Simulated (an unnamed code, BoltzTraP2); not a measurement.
# Band extrema and thermoelectric coefficients of MgTe, part 2 of 4

Aim: where do the bands of MgTe have their extrema, how heavy are electrons and holes, and what Seebeck coefficient follows?

unnamed code; DFT LDA, scalar-relativistic, plane waves, PAW.

So far, gap on the ground-state mesh (eV): step 2 (a first look on a coarse mesh) 0.356; step 3 (relaxing cell and atoms, k-mesh 10×10×10, smearing width 0.02 eV) 0.390. The relaxed cell has a = 5.846 Å (conventional setting).

## (5) Band mesh and path

Transport needs the bands over the whole zone. They are solved at fixed density on 20×20×20 points, with empty bands.

Contents of input.yaml:

```yaml
crystal:
  lattice:
    - [0.0, 2.9229072283, 2.9229072283]
    - [2.9229072283, 0.0, 2.9229072283]
    - [2.9229072283, 2.9229072283, 0.0]
  atoms:
    - { symbol: Mg, position: [0.0, 0.0, 0.0] }
    - { symbol: Te, position: [0.5, 0.5, 0.5] }
kpoints:
  mp_grid: { grid: [10, 10, 10] }
  band_path:
    path:
      - [[0.0, 0.0, 0.0], [0.5, 0.0, 0.5], [0.625, 0.25, 0.625]]
      - [[0.375, 0.375, 0.75], [0.0, 0.0, 0.0], [0.5, 0.5, 0.5], [0.5, 0.25, 0.75], [0.5, 0.0, 0.5]]
    npoints: 8
hamiltonian:
  xc: lda
scf:
  occupations: { method: gaussian, width: 0.01 }
  n_extra_bands: 8
output:
  eigenvalues: true
  boltztrap: { nscf_kmesh: [20, 20, 20] }
checkpoint:
  read: start.run
  write: ck
  compress: false
  write_wavefunctions: false
  write_every: 100000
```

Run with:

```
> dft run input.yaml --threads 2 --pin off --max-ram 5120MiB --backend cpu --events-out ev --progress --plain --runs-dir out
```

Numbers of over 12 decimals in the logs are rounded to 6 here.

The log of the run:

```text
[...]
Crystal: 2 atoms, lattice volume = 49.943 Å³
Basis set: ecut = 420 eV, 941 PW (Γ)
Bands: 21, of which v1, the nominal top of the filled ones, is band 13 counted from 1 (12 counted from 0)
Symmetry: 48 space group operations
[...]
k-points: 47 of 1000
[...]
SCF iter   3: F=-8730.499382 eV  HF=-8730.499382 eV  |F-HF|=2.96e-10  |Δ(HF+E_count)|=  4.89e-10  Δρ=5.76e-7  dr2=2.65e-10  ethr=4.30e-12  ⟨swp⟩=1.0  Hψ=2569  notcnv=0
SCF 1 converged in 3 iterations: F = -8730.499382 eV  dr2 = 2.65e-10
[...]
NSCF: frozen V_eff on 50 k-points
[...]
SCF converged after 3 iterations
Free energy (F): -8730.499382 eV
[...]
Internal energy: -8730.499382 eV  (E = F + TS)
E sigma→0 (E₀):  -8730.499382 eV
Fermi energy:    8.284292 eV
[...]
--- Band table (eV; the first three rows and the last of 47) ---
  k-point 0: bands = [... 9 lower, -3.6895, 8.0893, 8.0893, 8.0893, 10.4235, 14.1030, 14.1030, 14.1030, ... 4 higher]
  k-point 1: bands = [... 9 lower, -3.5998, 7.1793, 8.0230, 8.0230, 11.1058, 13.9363, 14.2666, 14.2666, ... 4 higher]
  k-point 2: bands = [... 9 lower, -3.3447, 5.6943, 7.8653, 7.8653, 11.5979, 13.8782, 13.8782, 14.3736, ... 4 higher]
  k-point 46: bands = [... 9 lower, -2.0356, 4.3255, 5.0014, 5.2393, 10.9623, 13.4659, 13.9817, 15.6995, ... 4 higher]
```

Wall time 3.7 s (2 threads of Intel Xeon Platinum 8375C at 2.90GHz (Ice Lake), shared host); peak memory 0.43 GiB; 7 s of CPU time.

Electronic bands along the path, in eV, zero at the Fermi level of the run; v1 is the highest filled band, c1 the lowest empty one:

```
    point     v3     v2     v1    c1    c2     c3
        Γ  -0.20  -0.20  -0.20  2.14  5.82   5.82
  halfway  -2.91  -1.36  -1.36  2.43  3.74   6.54
        X  -4.55  -2.14  -2.14  0.20  2.75  10.09
  halfway  -4.43  -2.83  -2.04  0.76  3.37   8.59
        U  -4.08  -3.79  -1.75  1.50  5.03   7.08
jump to K  -4.08  -3.79  -1.75  1.50  5.03   7.08
  halfway  -3.53  -1.91  -0.42  4.14  4.92   4.97
        Γ  -0.20  -0.20  -0.20  2.14  5.82   5.82
  halfway  -3.31  -0.51  -0.51  3.29  5.21   5.21
        L  -5.33  -0.76  -0.76  2.97  4.26   4.26
  halfway  -4.82  -2.52  -1.54  3.09  4.15   6.29
        W  -3.65  -3.65  -3.11  3.15  5.15   6.25
  halfway  -4.31  -2.72  -2.71  1.44  3.83   7.35
        X  -4.55  -2.14  -2.14  0.20  2.75  10.09
```

The electronic bands as a text plot (rows in eV, shown from -5.3 to 4.3 only):

```
    4.1 |                       +++              +++ ++
    3.7 |  ++ ++        +                           +        +
    3.3 |    +  ++     +      ++   ++      +++++  ++ ++ +++   +
    2.9 |         +++++     ++           ++     ++     +   +   ++
    2.5 | +   ++                     +  +                   +
    2.1 |+                 +          ++
    1.7 |       ++        +
    1.3 |                +                                   +
    0.9 |         +    ++                                     +
    0.5 |          ++ +                                        ++
    0.1 |            +
   -0.3 |**                     *************
   -0.7 | ***                 **   ***  *    *******
   -1.1 |    *              **   **               ****
   -1.5 |  ** ****         *             **         * *
   -1.9 |         *** *****     *  **                * *
   -2.3 |    *       **                    *          * *     ***
   -2.7 |     **       *      ** **                      *   **
   -3.1 |               *   **              *          *  ***
   -3.5 |       **       * *    *                       ****
   -3.9 |         *       *   **             **          * **
   -4.3 |          ** **** ***                          *    ***
   -4.7 |            *                         *      **        *
   -5.1 |                                       ******
         Γ           X  U|K            Γ         L        W     X
```

On this path the gap is indirect, 0.39 eV, with the valence top between K and Γ and the conduction bottom at X. The least direct gap is 2.33 eV.

## (6) Search between mesh points

An extremum need not lie on a mesh point. Small steps around each candidate give slope and curvature, and a Newton step moves towards the true extremum.

input.yaml, the sections that differ from step 5:

```yaml
kpoints:
  mp_grid: { grid: [10, 10, 10] }
output:
  eigenvalues: true
  eigenstates:
    kpoints:
      - [0.0, 0.05, -0.05]
      - [0.0, 0.071650635, -0.028349365]
      - [0.021650635, 0.05, -0.028349365]
      - [0.021650635, 0.071650635, -0.05]
      - [0.015309311, 0.065309311, -0.019381378]
      - [-0.015309311, 0.065309311, -0.05]
      - [0.015309311, 0.080618622, -0.034690689]
      - [-0.015309311, 0.05, -0.034690689]
      - [0.030618622, 0.065309311, -0.034690689]
      - [0.0, 0.034690689, -0.034690689]
      - [0.0, 0.028349365, -0.071650635]
      - [-0.021650635, 0.05, -0.071650635]
      - [-0.021650635, 0.028349365, -0.05]
      - [-0.015309311, 0.034690689, -0.080618622]
      - [0.015309311, 0.034690689, -0.05]
      - [-0.015309311, 0.019381378, -0.065309311]
      - [0.015309311, 0.05, -0.065309311]
      - [-0.030618622, 0.034690689, -0.065309311]
      - [0.0, 0.065309311, -0.065309311]
# crystal, hamiltonian, scf, checkpoint: as in step 5
```

The log of the run:

```text
[...]
Crystal: 2 atoms, lattice volume = 49.943 Å³
Basis set: ecut = 420 eV, 941 PW (Γ)
Bands: 21, of which v1, the nominal top of the filled ones, is band 13 counted from 1 (12 counted from 0)
Symmetry: 48 space group operations
[...]
k-points: 47 of 1000
[...]
SCF iter   3: F=-8730.499382 eV  HF=-8730.499382 eV  |F-HF|=2.96e-10  |Δ(HF+E_count)|=  4.89e-10  Δρ=5.76e-7  dr2=2.65e-10  ethr=4.30e-12  ⟨swp⟩=1.0  Hψ=2569  notcnv=0
SCF 1 converged in 3 iterations: F = -8730.499382 eV  dr2 = 2.65e-10
[...]
SCF converged after 3 iterations
Free energy (F): -8730.499382 eV
[...]
Internal energy: -8730.499382 eV  (E = F + TS)
E sigma→0 (E₀):  -8730.499382 eV
Fermi energy:    8.284292 eV
[...]
--- Band table (eV; the first three rows and the last of 47) ---
  k-point 0: bands = [... 9 lower, -3.6895, 8.0893, 8.0893, 8.0893, 10.4235, 14.1030, 14.1030, 14.1030, ... 4 higher]
  k-point 1: bands = [... 9 lower, -3.5998, 7.1793, 8.0230, 8.0230, 11.1058, 13.9363, 14.2666, 14.2666, ... 4 higher]
  k-point 2: bands = [... 9 lower, -3.3447, 5.6943, 7.8653, 7.8653, 11.5979, 13.8782, 13.8782, 14.3736, ... 4 higher]
  k-point 46: bands = [... 9 lower, -2.0356, 4.3255, 5.0014, 5.2393, 10.9623, 13.4659, 13.9817, 15.6995, ... 4 higher]
```

The job ended after 1.2 s (2 threads; peak memory 0.35 GiB; 2.1 s of CPU time).

## (7) Search between mesh points

input.yaml, the sections that differ from step 6:

```yaml
output:
  eigenvalues: true
  eigenstates:
    kpoints:
      - [0.0, 0.065761782, -0.065761782]
      - [0.0, 0.07297866, -0.058544904]
      - [0.007216878, 0.065761782, -0.058544904]
      - [0.007216878, 0.07297866, -0.065761782]
      - [0.005103104, 0.070864886, -0.055555575]
      - [-0.005103104, 0.070864886, -0.065761782]
      - [0.005103104, 0.075967989, -0.060658678]
      - [-0.005103104, 0.065761782, -0.060658678]
      - [0.010206207, 0.070864886, -0.060658678]
      - [0.0, 0.060658678, -0.060658678]
      - [0.0, 0.058544904, -0.07297866]
      - [-0.007216878, 0.065761782, -0.07297866]
      - [-0.007216878, 0.058544904, -0.065761782]
      - [-0.005103104, 0.060658678, -0.075967989]
      - [0.005103104, 0.060658678, -0.065761782]
      - [-0.005103104, 0.055555575, -0.070864886]
      - [0.005103104, 0.065761782, -0.070864886]
      - [-0.010206207, 0.060658678, -0.070864886]
      - [0.0, 0.070864886, -0.070864886]
# crystal, kpoints, hamiltonian, scf, checkpoint: as in step 6
```

The log of the run:

```text
[...]
Crystal: 2 atoms, lattice volume = 49.943 Å³
Basis set: ecut = 420 eV, 941 PW (Γ)
Bands: 21, of which v1, the nominal top of the filled ones, is band 13 counted from 1 (12 counted from 0)
Symmetry: 48 space group operations
[...]
k-points: 47 of 1000
[...]
--- Band table (eV; the first three rows and the last of 47) ---
  k-point 0: bands = [... 9 lower, -3.6895, 8.0893, 8.0893, 8.0893, 10.4235, 14.1030, 14.1030, 14.1030, ... 4 higher]
  k-point 1: bands = [... 9 lower, -3.5998, 7.1793, 8.0230, 8.0230, 11.1058, 13.9363, 14.2666, 14.2666, ... 4 higher]
  k-point 2: bands = [... 9 lower, -3.3447, 5.6943, 7.8653, 7.8653, 11.5979, 13.8782, 13.8782, 14.3736, ... 4 higher]
  k-point 46: bands = [... 9 lower, -2.0356, 4.3255, 5.0014, 5.2393, 10.9623, 13.4659, 13.9817, 15.6995, ... 4 higher]
[key lines of the parts left out:]
SCF converged after 3 iterations
Free energy (F): -8730.499382 eV
Fermi energy:    8.284292 eV
```

Elapsed: 1.4 s, on 2 threads; peak memory 0.38 GiB; 2.3 s of CPU time.

## (8) Curvature at the band edges

Central differences along 13 directions give the curvature at each extremum. Two step lengths are used, which the caption names.

input.yaml, the sections that differ from step 7:

```yaml
output:
  eigenvalues: true
  eigenstates:
    kpoints:
      - [0.0, -0.5, -0.5]
      - [0.0, -0.496278439, -0.496278439]
      - [0.003721561, -0.5, -0.496278439]
      - [0.003721561, -0.496278439, -0.5]
      - [0.002631541, -0.497368459, -0.494736918]
      - [-0.002631541, -0.497368459, -0.5]
      - [0.002631541, -0.494736918, -0.497368459]
      - [-0.002631541, -0.5, -0.497368459]
      [... 98 more points cut here ...]
# crystal, kpoints, hamiltonian, scf, checkpoint: as in step 7
```

The log of the run:

```text
[...]
Crystal: 2 atoms, lattice volume = 49.943 Å³
Basis set: ecut = 420 eV, 941 PW (Γ)
Bands: 21, of which v1, the nominal top of the filled ones, is band 13 counted from 1 (12 counted from 0)
Symmetry: 48 space group operations
[...]
k-points: 47 of 1000
[...]
SCF iter   3: F=-8730.499382 eV  HF=-8730.499382 eV  |F-HF|=2.96e-10  |Δ(HF+E_count)|=  4.89e-10  Δρ=5.76e-7  dr2=2.65e-10  ethr=4.30e-12  ⟨swp⟩=1.0  Hψ=2569  notcnv=0
SCF 1 converged in 3 iterations: F = -8730.499382 eV  dr2 = 2.65e-10
[...]
SCF converged after 3 iterations
Free energy (F): -8730.499382 eV
[...]
Internal energy: -8730.499382 eV  (E = F + TS)
E sigma→0 (E₀):  -8730.499382 eV
Fermi energy:    8.284292 eV
[...]
--- Band table (eV; the first three rows and the last of 47) ---
  k-point 0: bands = [... 9 lower, -3.6895, 8.0893, 8.0893, 8.0893, 10.4235, 14.1030, 14.1030, 14.1030, ... 4 higher]
  k-point 1: bands = [... 9 lower, -3.5998, 7.1793, 8.0230, 8.0230, 11.1058, 13.9363, 14.2666, 14.2666, ... 4 higher]
  k-point 2: bands = [... 9 lower, -3.3447, 5.6943, 7.8653, 7.8653, 11.5979, 13.8782, 13.8782, 14.3736, ... 4 higher]
  k-point 46: bands = [... 9 lower, -2.0356, 4.3255, 5.0014, 5.2393, 10.9623, 13.4659, 13.9817, 15.6995, ... 4 higher]
```

It took 2.1 s on 2 threads; peak memory 0.39 GiB; 3.9 s of CPU time.

This step gave:

- gap: 0.3851 eV
- least direct gap at the extrema: 2.333 eV

Principal masses from central differences at 0.008 and 0.03 1/Å; none where several bands meet, where no mass tensor could be fitted or where the gap at the point is too small for a parabola. Band extrema:

```
      band     point  k1      k2       k3  valleys in the zone  degeneracy  E - E_VBM (eV)  direct gap there (eV)  m1 (m_e)  m2 (m_e)  m3 (m_e)  DOS mass of one valley (m_e)  conductivity mass (m_e)  non-parabolicity (1/eV)
conduction         X   0    -0.5     -0.5                    3           1          0.3851                  2.333     0.165     0.165     0.459                         0.232                     0.21                        -
   valence  Γ-K 0.17   0  0.0645  -0.0645                   12           1               0                  3.108     0.183     0.634      7.29                         0.946                    0.418                        -
```

Cartesian directions of the cell. Directional masses, by row:

```
      band     point  branch from the edge  offset from the edge (eV)  m along 100 (m_e)  m along 010 (m_e)  m along 001 (m_e)  m along 110 (m_e)  m along 101 (m_e)  m along 011 (m_e)  m along 111 (m_e)
conduction         X                     1                          0              0.459              0.165              0.165              0.243              0.243              0.165               0.21
   valence  Γ-K 0.17                     1                          0              0.635              0.357              0.357              0.457              0.457              0.183               0.24
```

The band alignment (eV, zero at the valence-band maximum):

```
                  energy (eV)
    conduction X         0.39
valence Γ-K 0.17         0.00
```

The refined gap is 0.385 eV, 5 meV under the value on the ground-state mesh, which misses an extremum. Spin–orbit coupling is left out, and with these heavy atoms it can move the edges and change the masses.

(Continued in part 3 of 4.)

[Launcher and loader lines and one remark on files are left out of these logs.]

[Logs are printed without paths, hosts, clocks, repeated set-up lines and the standing remarks that a program may print on its own settings, such as how far it seeks lower states.]

[Hosts, paths, dates, database ids (printed as entryN), source tags and the programs' standing remarks are cut or masked in the printed files.]
